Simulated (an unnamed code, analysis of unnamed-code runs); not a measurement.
# Al2O3 (R-3c): N_O, q = +1, part 2 of 2

One charge state (+1) of a substitutional impurity in Al2O3 (R-3c), run in a cell of 80 host atoms with 1 O taken out and 1 N put in.

unnamed code; plane-wave PAW DFT, PBE; relaxation and single points of a defect supercell at fixed charge in a uniform background.

So far: Starting point; Relaxation, PBE.

## 2. Relaxation, PBE (continued)

Level of this step: plane-wave PAW DFT, PBE; relaxation of all atoms of a defect supercell at fixed charge in a uniform background; PAW set soft_1 (unnamed code).

Step by step:

| step | energy less that of the first step (eV) | largest force component (eV/Å) |
| --- | --- | --- |
| 1 | 0.0000 | 1.8977 |
| 2 | -1.3764 | 1.4426 |
| 3 | -2.1605 | 0.3156 |
| 4 | -2.2024 | 0.1746 |
| 5 | -2.2115 | 0.0379 |
| 6 | -2.2121 | 0.0139 |
| 7 | -2.2121 | 0.0017 |

The atoms that moved most (Å, from the sites as typed, ahead of the random displacement, the mean shift of all atoms taken out):

| atom | dx | dy | dz | length |
| --- | --- | --- | --- | --- |
| N49 | -0.082 | 0.143 | 0.000 | 0.166 |
| Al41 | 0.067 | 0.081 | 0.075 | 0.130 |
| Al2 | -0.104 | -0.018 | -0.075 | 0.129 |
| Al53 | -0.005 | -0.070 | -0.071 | 0.100 |
| Al54 | 0.063 | -0.031 | 0.071 | 0.100 |
| O45 | -0.048 | -0.005 | 0.044 | 0.066 |
| O57 | 0.029 | 0.039 | -0.044 | 0.066 |
| O80 | -0.042 | 0.020 | 0.007 | 0.047 |

The largest force component ends at 0.0017 eV/Å, within the tolerance of 0.01 eV/Å. The energy fell by 2.21 eV, counted from the randomly displaced start.

Neighbours of N49 at the end:

| atom | distance (Å) |
| --- | --- |
| Al41 | 1.925 |
| Al2 | 1.925 |
| Al53 | 2.206 |
| Al54 | 2.206 |
| O80 | 2.647 |
| O16 | 2.648 |
| O47 | 2.663 |
| O65 | 2.663 |
| O18 | 2.712 |
| O58 | 2.712 |

## 3. Levels and charges at this geometry

This run also reports how far each state near the gap is spread, and the spin density at the nuclei.

qp1_M2.point/input.yaml reads:

```yaml
crystal:
  checkpoint: "../qp1_M2.relax_smeared.run"
  host: checkpoint
total_charge: 1
basis:
  ecutwfc: 420
  xc_grid: 2
hamiltonian:
  xc: pbe
  pseudopotentials: { kind: paw, paw: { folder: soft_1 } }
kpoints:
  mp_grid: { grid: [1, 1, 1] }
magnetization:
  spin_polarized: true
  initial_magnetization: 2
  spin_locking: { lock_magnetization: hard }
scf:
  occupations: { method: fermi_dirac, width: 0.01 }
  max_iter: 100
output:
  forces: true
  eigenvalues: true
  charged_corrections:
    epsilon: [3.29, 3.29, 3.26]
    static_epsilon: [9.66, 9.66, 11.75]
    defect_position: [0.625, 0.278075, 0.471925]
  eigenstates: { localisation: true }
  populations: true
  efg: {}
  band_densities: [{ bands: [v1, v1] }, { bands: [c1, c1] }]
  write_density: true
  write_potential: true
  volumetric_format: npy
  elf: true
checkpoint:
  read: "../qp1_M2.relax_smeared.run"
  write: "../qp1_M2.point.run"
  compress: false
  write_wavefunctions: false
  write_every: 100000
```

The run is started by

```console
> dft run input.yaml --threads 4 --pin off --max-ram 11304MiB --backend cpu --events-out ev --progress --plain --runs-dir out
```

Numbers of over 12 decimals in the logs are rounded to 6 here.

The log of the run:

```text
[...]
crystal.checkpoint: the structure is that of <dir>, a `relax` run, at its step 7: its result, under pbe at a charge of 1 e; 80 atoms read, 0 with a starting moment; crystal.structure_sha256 for this input is
[...]
Crystal: 80 atoms, lattice volume = 700.532 Å³
Basis set: ecut = 420 eV, 13721 PW (Γ), exchange–correlation on 144×144×144 points (8 copies of the dense FFT grid, shifted against one another)
Bands: 272, of which v1, the nominal top of the filled ones, is band 191 counted from 1 (190 counted from 0)
Symmetry: 1 space group operations
[...]
k-points: 1
[...]
Stability of the state it starts from, as read at its close in the collinear treatment: not read negative (Ritz values of 1 − χ₀K, real part plus size of imaginary part, from 0.87 to 1.3, by its mixing steps under no symmetry); [...]
Starting moments: Σ|m| = 2 μB on 80 of 80 sites; this step starts from the density that it was given
[...]
SCF iter   1: F=—  HF=-44378.283622 eV  |F-HF|=—  |Δ(HF+E_count)|=         —  Δρ=4.66e-7 (↑3.63e-7 ↓4.66e-7)  dr2=1.74e-9  dr2_m=6.50e-10  M=2.000 μB ∫|m|=2.114 μB  β_m=0.30  ethr=1.45e-12  ⟨swp⟩=3.5  Hψ=1288  notcnv=0
[...]
SCF iter   2: F=-44378.283622 eV  HF=-44378.283622 eV  |F-HF|=1.89e-10  |Δ(HF+E_count)|=  1.60e-10  Δρ=3.15e-7 (↑2.57e-7 ↓3.15e-7)  dr2=6.00e-10  dr2_m=3.63e-10  M=2.000 μB ∫|m|=2.114 μB  ethr=1.00e-12  ⟨swp⟩=6.0  Hψ=2001  notcnv=0
SCF 1 converged in 2 iterations: F = -44378.283622 eV  dr2 = 6.00e-10
[...]
SCF converged after 2 iterations
[...]
Magnetization: 2.0000 μB (192.0000 up, 190.0000 down)
Absolute magnetization: 2.1152 μB (∫|ρ↑−ρ↓|, with the PAW one-centre terms)
[...]
Per-site moments (μB) at R_I (Å): [(-6.327909585643477e-5, 0.765668), (-0.00124213, 0.765370), (-4.5312333463741865e-5, 0.771850), [... 77 left out ...]
Free energy (F): -44378.283622 eV
[...]
Internal energy: -44378.283622 eV  (E = F + TS)
E sigma→0 (E₀):  -44378.283622 eV
Fermi energy:    7.769583 (↑ 10.306778, ↓ 7.769578) eV
[...]
--- Forces (eV/Å), atoms counted from 1 ---
  atom   1  Al    -0.00000105     0.00090689    -0.00032523
  atom   2  Al    -0.00059686     0.00109445    -0.00036971
  [... 13 atoms left out ...]
  atom  16  O     -0.00077509    -0.00044666    -0.00024262
  [... 1 atom left out ...]
  atom  18  O     -0.00017020     0.00023614    -0.00059311
  [... 22 atoms left out ...]
  atom  41  Al     0.00023186     0.00104691     0.00031959
  [... 3 atoms left out ...]
  atom  45  O      0.00044332    -0.00063245    -0.00104190
  [... 3 atoms left out ...]
  atom  49  N     -0.00074063    -0.00173049     0.00023258
  [... 3 atoms left out ...]
  atom  53  Al     0.00028107     0.00146785    -0.00000029
  atom  54  Al     0.00041991    -0.00092998     0.00015374
  [... 3 atoms left out ...]
  atom  58  O     -0.00015771     0.00007391     0.00033950
  [... 21 atoms left out ...]
  atom  80  O      0.00094231    -0.00034751     0.00027246
  max |Σ_I F_I| component: 1.53e-5 eV/Å
--- PAW observables at the nuclei: V_zz in 10²¹ V/m², potentials from the cell's mean, atoms counted from 1 ---
  [... 2 lines on atoms farther from the defect left out ...]
  atom   2  Al V_zz =    -1.229478   η = 0.5558   by run symmetry: allowed
            electrostatic potential = -1231.241998 V   contact ρ = 10123.520066 e/Å³   contact ρ_s (e/Å³): all electrons -0.199587, valence -0.202776
  [... 26 lines on atoms farther from the defect left out ...]
  atom  16  O  V_zz =    -4.399679   η = 0.3964   by run symmetry: allowed
[...]
atom  18  O  V_zz =    -4.106011   η = 0.3132   by run symmetry: allowed
[...]
atom  41  Al V_zz =    -1.233334   η = 0.5553   by run symmetry: allowed
[...]
atom  45  O  V_zz =    -3.731039   η = 0.6207   by run symmetry: allowed
[...]
atom  49  N  V_zz =   -10.148787   η = 0.1421   by run symmetry: allowed
[...]
atom  53  Al V_zz =    +1.386071   η = 0.2953   by run symmetry: allowed
[...]
atom  54  Al V_zz =    +1.387857   η = 0.2953   by run symmetry: allowed
[...]
atom  58  O  V_zz =    -4.107057   η = 0.3136   by run symmetry: allowed
[...]
atom  80  O  V_zz =    -4.400661   η = 0.3971   by run symmetry: allowed
[...]
F Makov-Payne    = n/a  (the rows are of the electrons' constant alone; dft place-levels tells what screens the charge)
[...]
--- Band table (eV) ---
[...]
--- Löwdin populations: 80 sites ---
  site symbol       q [e]    m [muB]
     0     Al      1.7118    -0.0010
     1     Al      1.7626    -0.0187
  [... 13 atoms left out ...]
    15      O      6.7542     0.0720
  [... 1 atom left out ...]
    17      O      6.7819     0.0122
  [... 22 atoms left out ...]
    40     Al      1.7626    -0.0188
  [... 3 atoms left out ...]
    44      O      6.7656     0.0558
  [... 3 atoms left out ...]
    48      N      5.4646     1.3568
  [... 3 atoms left out ...]
    52     Al      1.7232     0.0013
    53     Al      1.7231     0.0013
  [... 3 atoms left out ...]
    57      O      6.7819     0.0122
  [... 21 atoms left out ...]
    79      O      6.7541     0.0722
  spilling = 0.007460 (of n_electrons = 382.000000)
--- Band densities, each state counted as filled ---
  window                                       electrons  max residual (eV)  cut levels
  bands: [v1, v1]                    1.000000 + 1.000000             1.1e-5           0
  bands: [c1, c1]                    1.000000 + 1.000000             1.2e-5           0
```

Run time: 19 s. Hardware: 4 threads of Arm Neoverse V1, shared host; peak memory 1.3 GiB.

From eigenstates.tsv, first k-point; energies on the run's zero. The participation number counts the atoms that a state is spread over, of 80; bands count from 0.

| spin | band | energy (eV) | occupation | participation | largest share on | share |
| --- | --- | --- | --- | --- | --- | --- |
| down | 184 | 7.109 | 1.00 | 24.1 | O36 | 0.11 |
| down | 185 | 7.124 | 1.00 | 33.5 | O19 | 0.06 |
| down | 186 | 7.195 | 1.00 | 33.2 | O35 | 0.07 |
| down | 187 | 7.234 | 1.00 | 41.6 | O10 | 0.04 |
| down | 188 | 7.280 | 1.00 | 46.3 | O39 | 0.04 |
| down | 189 | 7.435 | 1.00 | 25.7 | N49 | 0.14 |
| down | 190 | 8.104 | 0.00 | 3.9 | N49 | 0.49 |
| down | 191 | 8.782 | 0.00 | 2.3 | N49 | 0.65 |
| down | 192 | 13.271 | 0.00 | 79.6 | O55 | 0.01 |
| down | 193 | 15.732 | 0.00 | 64.6 | O55 | 0.02 |
| down | 194 | 15.763 | 0.00 | 62.7 | O16 | 0.02 |
| up | 186 | 7.112 | 1.00 | 31.0 | O19 | 0.08 |
| up | 187 | 7.114 | 1.00 | 32.2 | N49 | 0.08 |
| up | 188 | 7.155 | 1.00 | 26.0 | N49 | 0.11 |
| up | 189 | 7.283 | 1.00 | 49.7 | N49 | 0.03 |
| up | 190 | 7.318 | 1.00 | 47.8 | N49 | 0.05 |
| up | 191 | 7.367 | 1.00 | 44.4 | N49 | 0.06 |
| up | 192 | 13.246 | 0.00 | 79.7 | O16 | 0.01 |
| up | 193 | 15.706 | 0.00 | 64.5 | Al53 | 0.02 |
| up | 194 | 15.742 | 0.00 | 62.9 | O16 | 0.03 |
| up | 195 | 16.286 | 0.00 | 77.4 | Al71 | 0.02 |
| up | 196 | 16.411 | 0.00 | 53.8 | Al12 | 0.04 |

Under PBE at the zone centre alone, the highest filled state is spin down, spread over 26 of 80 atoms, and the lowest empty one, 0.67 eV above it, is spin down, spread over 4 of 80 atoms.

Valence electrons by atom (Löwdin), nearest atoms first, with the excess over far atoms of the same element, which can also hold differences between inequivalent host sites (the log counts sites from 0):

| atom | distance from the centre (Å) | electrons | excess |
| --- | --- | --- | --- |
| N49 | 0.16 | 5.465 | - |
| Al41 | 2.00 | 1.763 | 0.047 |
| Al2 | 2.00 | 1.763 | 0.047 |
| Al53 | 2.08 | 1.723 | 0.007 |
| Al54 | 2.08 | 1.723 | 0.007 |
| O80 | 2.50 | 6.754 | -0.030 |
| O16 | 2.51 | 6.754 | -0.029 |
| O58 | 2.67 | 6.782 | -0.002 |

The largest moments in the atoms' spheres: N49 0.99, O47 0.06, O65 0.06, O80 0.06, O16 0.06, O26 0.05 μB.

Contact couplings A = (2/3) μ0 ge μB gN μN ρs / (2S h), for each element's most abundant magnetic isotope:

| atom | isotope | distance from the centre (Å) | contact spin density (e/Å³) | A (MHz) |
| --- | --- | --- | --- | --- |
| Al41 | 27Al | 2.00 | -0.200 | -17.2 |
| Al2 | 27Al | 2.00 | -0.200 | -17.2 |
| N49 | 14N | 0.16 | 0.505 | 12.1 |
| Al53 | 27Al | 2.08 | -0.0818 | -7.1 |
| Al54 | 27Al | 2.08 | -0.0817 | -7.1 |
| O45 | 17O | 2.69 | 0.0814 | -3.7 |
| O57 | 17O | 2.69 | 0.0811 | -3.6 |
| O47 | 17O | 2.76 | 0.0761 | -3.4 |
| O65 | 17O | 2.76 | 0.0759 | -3.4 |
| O80 | 17O | 2.50 | 0.0648 | -2.9 |

Spin density in the ac plane at fractional y = 0.278, through the centre, with atoms of Al and O and N within 0.45 Å of it.

Ten even steps from '_' (0.0 e/Å³) to '@' (1.0 e/Å³), each cell a mean:
```
__________________________________________________________
__________________________________________________________
__________________________________________________________
__________________________________________________________
__________________________________________________________
__________________________________________________________
__________________________________________________________
__________________________________________________________
__________________________________________________________
__________________________________________________________
________________________________..::..____________________
________________________________..**##::__________________
__________________________________==@@--__________________
__________________________________--@@**..________________
____________________________________::==::________________
______________________________________....________________
__________________________________________________________
__________________________________________________________
__________________________________________________________
__________________________________________________________
__________________________________________________________
__________________________________________________________
__________________________________________________________
__________________________________________________________
```
Columns run along a (10.4 Å), rows up along c (10.4 Å). Atoms in or near the plane, at fractional coordinates: Al at (0.32, 0.32), O at (0.38, 0.03), O at (0.12, 0.47), Al at (0.32, 0.82), O at (0.37, 0.53), O at (0.13, 0.97), Al at (0.84, 0.32), O at (0.87, 0.03), N at (0.62, 0.46), Al at (0.82, 0.83), O at (0.62, 0.97).

ELF in the ac plane at fractional y = 0.278, through the centre, with atoms of Al and O and N within 0.45 Å of it. It is the smooth field of the valence electrons, not physical close to the nuclei.

Ten even steps from '_' (0.01) to '@' (0.90), each cell a mean:
```
::**%%++++%%**::--##%%%%%%++..==%%**==##%%==::**%%%%%%##--
..--##%%##%%%%++..==%%%%##==....++%%##%%@@##::::**%%##++::
____::++##%%@@##..__::==--..____..--**%%@@%%==__..----::..
::--..__::==++==..______......::::__..--++++::________....
++##**--____....________..::==****==..____..______..__..--
++%%%%##--__________::--::..==##%%%%**..________..::::::::
--**%%@@**::________..::--....==%%@@%%++..________..::::..
__::++##**::____________....__..==##%%++..____________..__
__....::::....::--::____________..::--::....----..________
::======::__::++####++::____..::----::....--**##**==..____
==##%%%%##::..++%%%%%%##--..--**######==..--**%%%%%%**::..
==%%%%##%%##::::##%%%%@@##::--%%@@%%%%%%++..==%%%%%%%%**..
::**%%++++%%**::--%%@@@@%%++..++@@##--##@@++::++%%@@%%##--
__::**%%##@@%%++..==%%%%**--..::**%%**##@@@@==::**%%##++::
____..++##%%%%**..__::--::..____..==##%%@@@@##....----::..
::--..__::==++==..______....::--::....==**##++..______....
++##**--______..________..::==****==..__......________..--
++##%%##==__________..::::::==##%%%%++..________..::::..::
::**%%@@##::________..::::....==##@@%%==__________..::::..
__::++####--____________....__..==**##==..__________......
____..::::....::::::____________..::::....::----..________
..--==--::__::++####++::____..--====--....==####**==..____
==##%%%%##--..++%%%%%%##==..::**%%%%%%++..--##%%%%%%**::..
==%%%%##%%##::::**%%%%@@##--::##%%##%%%%==..==%%%%%%%%++..
```
Columns run along a (10.4 Å), rows up along c (10.4 Å). Atoms in or near the plane, at fractional coordinates: Al at (0.32, 0.32), O at (0.38, 0.03), O at (0.12, 0.47), Al at (0.32, 0.82), O at (0.37, 0.53), O at (0.13, 0.97), Al at (0.84, 0.32), O at (0.87, 0.03), N at (0.62, 0.46), Al at (0.82, 0.83), O at (0.62, 0.97).

Electrostatic potential energy in the ac plane at fractional y = 0.278, through the centre, with atoms of Al and O and N within 0.45 Å of it. With pseudopotentials it is smooth inside the atoms' cores, unlike the true potential.

Ten even steps from '0' (-25 eV) to '9' (13 eV), each cell a mean:
```
87200278873258885000688852478
88730166557788888510375567888
99997675555689999986775555789
99999997577568999999985686579
99999998656557899999997566568
87899999875557887899999865568
88778999998878887678999998888
98656799999999998666899999999
98755689999999998755789999999
99876678989999999876789999999
98568788734799997778888535889
85002788820378884016888611588
87200278873368885000688852478
88730166557788898400376567788
99997775565689999974575555689
99999986588568999999986577568
89999998657557889999998667557
87799999875557887899999865557
88778999998878887778999998778
98766799999999987656899999999
99765679999999998655789999999
99876678999999999865689899999
98668788844788996578788536889
86002788830278882015888601588
```
Columns run along a (10.4 Å; values clipped at the 3rd and 97th percentile), rows up along c (10.4 Å). Atoms in or near the plane, at fractional coordinates: Al at (0.32, 0.32), O at (0.38, 0.03), O at (0.12, 0.47), Al at (0.32, 0.82), O at (0.37, 0.53), O at (0.13, 0.97), Al at (0.84, 0.32), O at (0.87, 0.03), N at (0.62, 0.46), Al at (0.82, 0.83), O at (0.62, 0.97).

From the caveats of place-levels on the PBE run of this state at the zone centre alone, each cut to its opening words:

- charge +1 (2 μB): it parts from the run at its places by a charge that spreads by about 1.5 Å along one vector (1.4 Å or more is wide), by its potential at epsilon [3.29, 3.29, [...]
- charge +1 (2 μB): its only k-point is the zone centre, where a defect's energies can be off by tenths of an eV or more
- charge +1 (2 μB): its displacements don't fall off away from the defect: farther atoms stand 0.011 Å off the host's places

## 4. Results

```yaml
charge: +1
total_moment: 2.00 μB, locked in the input
energy_gained_in_the_first_finished_relaxation_of_this_state_as_set_up: 2.21 eV, from the randomly displaced start
largest_displacement_from_the_ideal_sites: 0.17 Å
neighbours_of_n49: Al 1.93, Al 1.93, Al 2.21, Al 2.21, O 2.65, O 2.65, O 2.66, O 2.66 Å
correction_by_place_levels_image_charge_and_alignment_pbe: 0.19 eV
move_of_n49_off_its_site: 0.16 Å
highest_filled_state_at_the_first_k_point: spin down, spread over 26 of 80 atoms
lowest_empty_state_at_the_first_k_point: 0.67 eV above it, spin down, spread over 4 of 80 atoms
largest_moment_in_an_atom_s_sphere: 0.99 μB on N49
largest_contact_hyperfine_coupling: -17.2 MHz (27Al, Al41)
```

At charge +1 the cell relaxes by 2.21 eV from its start (a figure that depends in part on that start) in its first finished relaxation; after the last one (PBE) atoms stand up to 0.17 Å from the ideal sites; at the first k-point the highest filled state is spread over 26 of 80 atoms and the lowest empty one lies 0.67 eV above it. place-levels (PBE) holds charge +1 at 2 μB (lowest) and 0 μB (0.01 eV over the lowest), and puts (+1/0) at 0.40 eV above the valence top, with a gap of 5.85 eV. The energy fell by 2.212 eV from the randomly displaced start; against the sites as typed, N49 ends farthest off, by 0.17 Å, once the mean shift is taken out. Against a neutral run at the same places, place-levels reads the difference in charge as wide (1.46 Å where it is widest against the cell, wide from 1.37 Å); the carrier so read can be that of either run. What this leaves open: sampling at the zone centre alone can move energies of charged and open-shell states by tenths of an eV or more in cells of this size; PBE makes the gap too small and tends to spread out bound carriers.

[Logs are printed without paths, hosts, clocks, repeated set-up lines and the standing remarks that a program may print on its own settings, such as how far it seeks lower states.]

[Hosts, paths, dates, database ids (printed as entryN), source tags and the programs' standing remarks are cut or masked in the printed files.]

[A defect's name tells the site on which it was built; relaxed atoms can leave that site.]

[For some hosts the program warned that the k-mesh of the response run may be too coarse for force constants and the static dielectric constant; such warnings are not shown here.]
